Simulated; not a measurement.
# SmCd (P4/mmm): phonon inputs changed

Which inputs matter for the phonons of SmCd (P4/mmm), and which break the run?

Method: DFT PBEsol, scalar-relativistic, plane waves, PAW.

In doubt: a part-filled 4f shell, where there is one, can sit in one of many states, so energies may not be the lowest and differences between runs may mislead; derivatives with an open 4f shell can jump between states, which bears on forces and vibrations.

### 1. The structure

Symmetry: P4/mmm, No. 123, tetragonal system. The conventional cell has a = 3.792 Å, b = 3.792 Å, c = 3.862 Å, α = 90.00°, β = 90.00°, γ = 90.00°. Nearest to Sm lie 8 Cd at 3.30 Å. Nearest to Cd lie 8 Sm at 3.30 Å. Farther neighbours are not listed.

### 2. Zone-centre response

The cell comes from relaxations at this level that are not shown. The zone centre comes first: it holds the modes that light can see, as far as symmetry allows. No field response is asked, since the mesh shows no gap.

File input.yaml:

```yaml
crystal:
  lattice:
    - [3.7922672252, 0.0, 0.0]
    - [0.0, 3.7922672252, 0.0]
    - [0.0, 0.0, 7.7237984585]
  atoms:
    - { symbol: Sm, position: [0.5, 0.5, 0.25], spin: 6.3 }
    - { symbol: Sm, position: [0.5, 0.5, 0.75], spin: -6.3 }
    - { symbol: Cd, position: [0.0, 0.0, 0.0] }
    - { symbol: Cd, position: [0.0, 0.0, 0.5] }
kpoints:
  mp_grid: { grid: [12, 12, 6] }
hamiltonian:
  xc: pbesol
scf:
  occupations: { method: gaussian, width: 0.15 }
output:
  eigenvalues: true
  populations: true
magnetization:
  spin_polarized: true
phonons:
  method: dfpt
```

Started as:

```
$ dft run input.yaml --threads 8 --pin off --max-ram 14336MiB --backend cpu --events-out ev --progress --plain --runs-dir out
```

Numbers of over 12 decimals in the logs are rounded to 6 here.

Output:

```text
Warning: where an SCF of this run starts from atoms to list the orders of its open shells, Sm (site 0, from 0) starts with 5.22 μB on its 4f shell and 0.78 μB on its 5d shell, in the place of the 6.30 μB that the deck gives it: its open shells can hold no more by Hund's first rule. To start from spheres of the given moment, type scf.initial_density.shell_occupations: []
Warning: where an SCF of this run starts from atoms to list the orders of its open shells, Sm (site 1, from 0) starts with -5.22 μB on its 4f shell and -0.78 μB on its 5d shell, in the place of the -6.30 μB that the deck gives it: its open shells can hold no more by Hund's first rule. To start from spheres of the given moment, type scf.initial_density.shell_occupations: []
Sm: projections on atomic orbitals take those of the free atom [Kr 4d10] 4f6 5s2 5p6 5d0 6s2, of charge +0.00 (hamiltonian.pseudopotentials.projection_atoms); the dataset's partial waves leave at most 1.0e-3 of an orbital's norm unspanned inside its sphere
zone centre: on kpoints.mp_grid the ground state, and the responses unless they are solved on pairs of k-points, stand on 196 of the mesh's 864 k-points, reduced under 4 symmetry operations, with k and −k counted as one. Each operation leaves every solved displacement unchanged or reverses it
Engine: dft, x86_64-unknown-linux-gnu
Pseudopotentials: kind: paw
Pseudopotential: Sm, paw, valence charge 16, recommended cutoff 420 eV (normal), Sm.paw
Pseudopotential: Cd, paw, valence charge 20, recommended cutoff 420 eV (normal), Cd.paw
Functional definition: PBEsol
  exchange = pbesol_x
  correlation = pbesol_c
Crystal: 4 atoms, lattice volume = 111.078 Å³
Basis set: ecut = 420 eV, 2161 PW (Γ), exchange–correlation on 54×54×108 points (8 copies of the dense FFT grid, shifted against one another)
Bands: 51, of which v1, the nominal top of the filled ones, is band 36 counted from 1 (35 counted from 0)
Symmetry: 16 space group operations
Space group: P4/mmm (ITA 123), of the structure as read, at distance tolerance 4.8e-5 Å
Magnetic group: BNS 123.348 (UNI 1008), of the structure as read, at distance tolerance 4.8e-5 Å
k-points: 112 of 864
Non-local potential: Sm, projectors of the file, l = 0: 3, l = 1: 2, l = 2: 2, l = 3: 3
Non-local potential: Cd, projectors of the file, l = 0: 3, l = 1: 2, l = 2: 2, l = 3: 1
PAW form: soft (Blöchl's): semilocal exchange-correlation on the pseudo side does not see the compensation charge
PAW frozen core: Sm, regenerated for the run's functional, and the local potential with it (the file was generated under x = pbe(κ = 0.804, μ = 0.219515), c = pbe(β = 0.066725))
PAW frozen core: Cd, regenerated for the run's functional, and the local potential with it (the file was generated under x = pbe(κ = 0.804, μ = 0.219515), c = pbe(β = 0.066725))
PAW one-centre angular grid: Sm, 590 points (default); XC on 64 Gauss nodes
PAW one-centre angular grid: Cd, 590 points (default); XC on 64 Gauss nodes
Initial density: superposition of atomic densities (chi_scale 0.1, normalization cell)
Starting moments: Σ|m| = 12.6 μB on 2 of 4 sites
Starting magnetic order: antiferromagnet; a translation exchanges its spin sublattices: spin-degenerate at every k-point
Initial wavefunctions: pseudopotential atomic-orbital guess
Functional: x = pbesol(κ = 0.804, μ = 0.123457), c = pbesol(β = 0.046)
SCF 1 converged in 12 iterations: F = -32659.024546 eV  dr2 = 8.36e-8
  greatest PAW one-centre occupation: 1.000 electrons in one spin orbital (limit 2), on the Cd atom at site 3 (counted from 0), in its partial waves of l = 0
a single point of the input's cell can leave the moments in the input for a lower state (scf.lower_state_search): this run first made a single point of its cell. This run's own SCFs start from the density of the state that the single point found, with the moments in the input. The single point stayed on the moments in the input.
k-points: 196 of 864 (irreducible under 4 space group operations, time reversal used)
Initial density: read from a saved state, or passed on in memory by an earlier SCF of this step, an earlier step, the calling program or the single point that the run made first
Stability of the state it starts from, as read at its close in the collinear treatment: not read negative (Ritz values of 1 − χ₀K, real part plus size of imaginary part, from 0.62 to 0.87, by its mixing steps under the symmetry group of the SCF that read it); its run was given moments
Starting moments: Σ|m| = 12.6 μB on 2 of 4 sites; this step starts from the density that it was given
iter 1 solved again at ethr=2.43e-8 eV; its pass at ethr=3.10e-3 eV (dr2=1.75e-5 eV) is discarded
SCF iter   1: F=—  HF=-32659.024548 eV  |F-HF|=—  |Δ(HF+E_count)|=         —  Δρ=8.35e-7 (↑8.35e-7 ↓8.35e-7)  dr2=2.42e-9  dr2_m=2.02e-10  M=0.000 μB ∫|m|=11.975 μB  β_m=0.65  ethr=2.43e-8  ⟨swp⟩=4.0  Hψ=66366  notcnv=0
preconditioner: auto → Kerker (q_TF=auto, 2.538 Å⁻¹)  [metal: Δε(μ)=0.002 eV  Ē_g=10.611 eV  σ=0.150 eV  W_gap=0.01  n_scr=38 (ndim 8)  ℏωp=25.4 eV  f_vac=0.000  D(μ)=17.29/eV (n_scr^D=296)]
spin=Collinear: Kerker preconditioning applied to the charge; magnetization (m = ρ↑ − ρ↓) channel mixes plain (no charge-response kernel on spin).
SCF iter   2: F=—  HF=-32659.024546 eV  |F-HF|=—  |Δ(HF+E_count)|=   1.99e-6  Δρ=3.91e-7 (↑3.91e-7 ↓3.91e-7)  dr2=7.80e-10  dr2_m=1.66e-11  M=0.000 μB ∫|m|=11.975 μB  β_m=0.52  ethr=3.36e-12  ⟨swp⟩=3.0  Hψ=21775  notcnv=0
SCF iter   3: F=—  HF=-32659.024546 eV  |F-HF|=—  |Δ(HF+E_count)|=  7.28e-12  Δρ=3.24e-7 (↑3.24e-7 ↓3.24e-7)  dr2=4.79e-10  dr2_m=1.77e-11  M=0.000 μB ∫|m|=11.975 μB  β_m=0.76  ethr=1.08e-12  ⟨swp⟩=2.0  Hψ=11314  notcnv=0
SCF iter   4: F=—  HF=-32659.024546 eV  |F-HF|=—  |Δ(HF+E_count)|=  3.02e-10  Δρ=8.49e-8 (↑8.49e-8 ↓8.49e-8)  dr2=2.20e-11  dr2_m=1.47e-12  M=0.000 μB ∫|m|=11.975 μB  β_m=0.77  ethr=1.00e-12  ⟨swp⟩=2.0  Hψ=15684  notcnv=0
SCF iter   5: F=—  HF=-32659.024546 eV  |F-HF|=—  |Δ(HF+E_count)|=  1.82e-11  Δρ=7.11e-8 (↑7.11e-8 ↓7.11e-8)  dr2=1.88e-11  dr2_m=2.33e-12  M=0.000 μB ∫|m|=11.975 μB  β_m=0.88  ethr=1.00e-12  ⟨swp⟩=1.0  Hψ=9996  notcnv=0
SCF iter   6: F=—  HF=-32659.024546 eV  |F-HF|=—  |Δ(HF+E_count)|=  3.64e-12  Δρ=4.06e-8 (↑4.06e-8 ↓4.06e-8)  dr2=6.44e-12  dr2_m=4.04e-13  M=0.000 μB ∫|m|=11.975 μB  β_m=0.94  ethr=1.00e-12  ⟨swp⟩=1.0  Hψ=9996  notcnv=0
SCF iter   7: F=-32659.024546 eV  HF=-32659.024546 eV  |F-HF|=0.00e0  |Δ(HF+E_count)|=  3.64e-12  Δρ=3.30e-8 (↑3.30e-8 ↓3.30e-8)  dr2=1.59e-12  dr2_m=6.45e-13  M=0.000 μB ∫|m|=11.975 μB  ethr=1.00e-12  ⟨swp⟩=4.5  Hψ=41061  notcnv=0
SCF 2 converged in 7 iterations: F = -32659.024546 eV  dr2 = 1.59e-12
DFPT response loops at Γ: preconditioner auto → Kerker (q_TF=auto, 2.538 Å⁻¹) (partly filled bands, converged f_vac=0.000); β = 1.00, the filter's whole step (`scf.mixing.beta` (0.30) is not read by the response loops under this deck's `scf.mixing.preconditioner`; to damp them name `kerker` or `kerker_dos`, under which they read `scf.mixing.beta`, and type it under 1.00, their step now; both keys bind the ground state too); Broyden in place of MSR1
SCF converged after 7 iterations
Magnetization: 0.0000 μB (36.0000 up, 36.0000 down)
Absolute magnetization: 11.9826 μB (∫|ρ↑−ρ↓|, with the PAW one-centre terms)
Spin contamination: 5.4893 ħ² per cell (⟨S²⟩ above its minimum at these occupations)
Per-site moments (μB) at R_I (Å): [(5.731184, 1.363075), (-5.731184, 1.363075), (3.050038028656808e-16, 1.363075), (-2.771036082894374e-16, 1.363075)]
Free energy (F): -32659.024546 eV
Harris-Foulkes:  -32659.024546 eV  (|F-HF|=0.00e0)
Internal energy: -32658.829988 eV  (E = F + TS)
E sigma→0 (E₀):  -32658.927267 eV
Entropy (-TS):   -0.194558 eV (-48.639 meV/atom)
Fermi energy:    12.570406 eV
--- Per-component energies (eV) ---
  E_band       = -839.814570
  E_kinetic    = 1677.764517
  E_local      = -9489.994279  (includes V_loc(G=0)·N_el)
  E_nonlocal   = 880.342836
  E_hartree    = 4214.606586
  E_xc         = -700.725704
  E_vxc        = -826.068107  (∫ρ·V_xc dr)
  E_paw        = -20280.862228  (= ΣΔE_a)
  E_vpaw       = -1511.072825  (= ΣTr[D̂ρ^β])
  E_aug_tail   = 0.000024  (compensation charges beyond the density's cutoff)
  E_ewald      = -8961.669177
  E_core_change = 1.707435  (= ΣΔE_core)
  E_smearing   = -0.194558  (= −TS)
  E_closure    = 0.000000  (closes the sum)
  Σ components = -32659.024546   (vs F -32659.024546, Δ=0.00e0)
--- Band table (eV; the first three rows and the last of 392) ---
  k-point 0 ↑: bands = [... 32 lower, 12.3201, 12.4393, 12.4977, 12.4977, 12.8416, 13.1488, 13.7282, 14.3593, ... 11 higher]
  k-point 1 ↑: bands = [... 32 lower, 12.3185, 12.4390, 12.4969, 12.4969, 12.8436, 13.1133, 13.7233, 14.4444, ... 11 higher]
  k-point 2 ↑: bands = [... 32 lower, 12.3153, 12.4385, 12.4954, 12.4954, 12.8476, 12.9005, 13.7135, 14.6722, ... 11 higher]
  k-point 195 ↓: bands = [... 32 lower, 12.0961, 12.2726, 12.2726, 12.3468, 12.5828, 12.6771, 12.6771, 14.5223, ... 11 higher]
--- Phonons (Γ-DFPT): 6 representative perturbations + reference, on 196 of 864 k-points (Σ response iterations 39) ---
  k mesh reduced under 4 symmetry operations, with k and −k counted as one. Each operation leaves every solved displacement unchanged or reverses it
  ASR residual: 8.262e-5 → 0.000e0 eV/Å²; symmetrization residual: 7.132e-5 eV/Å²
  ASR residual per site (eV/Å²): 8.26e-5 4.52e-5 5.48e-5 5.48e-5
  Γ frequencies (cm⁻¹): 0.00 0.00 0.00 74.74 75.34 75.34 85.46 85.46 89.62 108.06 108.06 110.08
  non-analytic LO–TO correction: not included (Born effective charges unavailable; polar crystals: no LO–TO splitting at Γ)
--- Löwdin populations: 4 sites ---
  site symbol       q [e]    m [muB]
     0     Sm     16.8284     6.0395
     1     Sm     16.8284    -6.0395
     2     Cd     18.9307     0.0000
     3     Cd     18.9307     0.0000
  spilling = 0.006693 (of n_electrons = 72.000000)
```

It took 1.7 min on 8 threads of AMD EPYC 9R45, shared host; peak memory 5.1 GiB.

Reading the cycles: dr2 is the Hartree energy of the density residual (eV), the measure of convergence; HF is the Harris–Foulkes estimate of the energy, which meets the free energy F at convergence.

Numbers from this step:

```yaml
absolute_magnetization: 11.98 μB
site_moments: 5.731, -5.731, 3.05e-16, -2.77e-16 μB
volume_per_atom: 27.77 Å³
gap_on_the_k_mesh: 0 eV
sum_rule_residual_before_enforcement: 8.26e-5 eV/Å²
highest_optical_mode_at_the_zone_centre_no_lo_to_term: 110.1 cm⁻¹
lowest_optical_zone_centre_mode: 74.74 cm⁻¹
```

Patterns of degenerate modes are one choice out of their space. Modes at Γ, with each element's share of the kinetic energy:

```
mode  frequency (cm⁻¹)  Sm %  Cd %
   1               0.0    57    43
   2               0.0    57    43
   3               0.0    57    43
   4              74.7     0   100
   5              75.3   100     0
   6              75.3   100     0
   7              85.5     0   100
   8              85.5     0   100
   9              89.6   100     0
  10             108.1    43    57
  11             108.1    43    57
  12             110.1    43    57
```

Displacements in mode 4 (74.7 cm⁻¹), the largest set to 1:
```
Sm1  0.00  0.00  0.00
Sm2  0.00  0.00  0.00
Cd3  0.00  0.00 -1.00
Cd4  0.00  0.00  1.00
```

Displacements in mode 12 (110.1 cm⁻¹), the largest set to 1:
```
Sm1  0.00  0.00 -0.75
Sm2  0.00  0.00 -0.75
Cd3  0.00  0.00  1.00
Cd4  0.00  0.00  1.00
```

Before it was imposed, the acoustic sum rule was missed by 8.3e-5 eV/Å². Small misses are needed for a sound result but don't prove that mesh and cutoff are converged. The lowest optical mode is real, 74.7 cm⁻¹.

(Part 1 of 2 ends here.)

[Logs are printed without paths, hosts, clocks, repeated set-up lines and the standing remarks that a program may print on its own settings, such as how far it seeks lower states.]

[Hosts, paths, dates, database ids (printed as entryN), source tags and the programs' standing remarks are cut or masked in the printed files.]
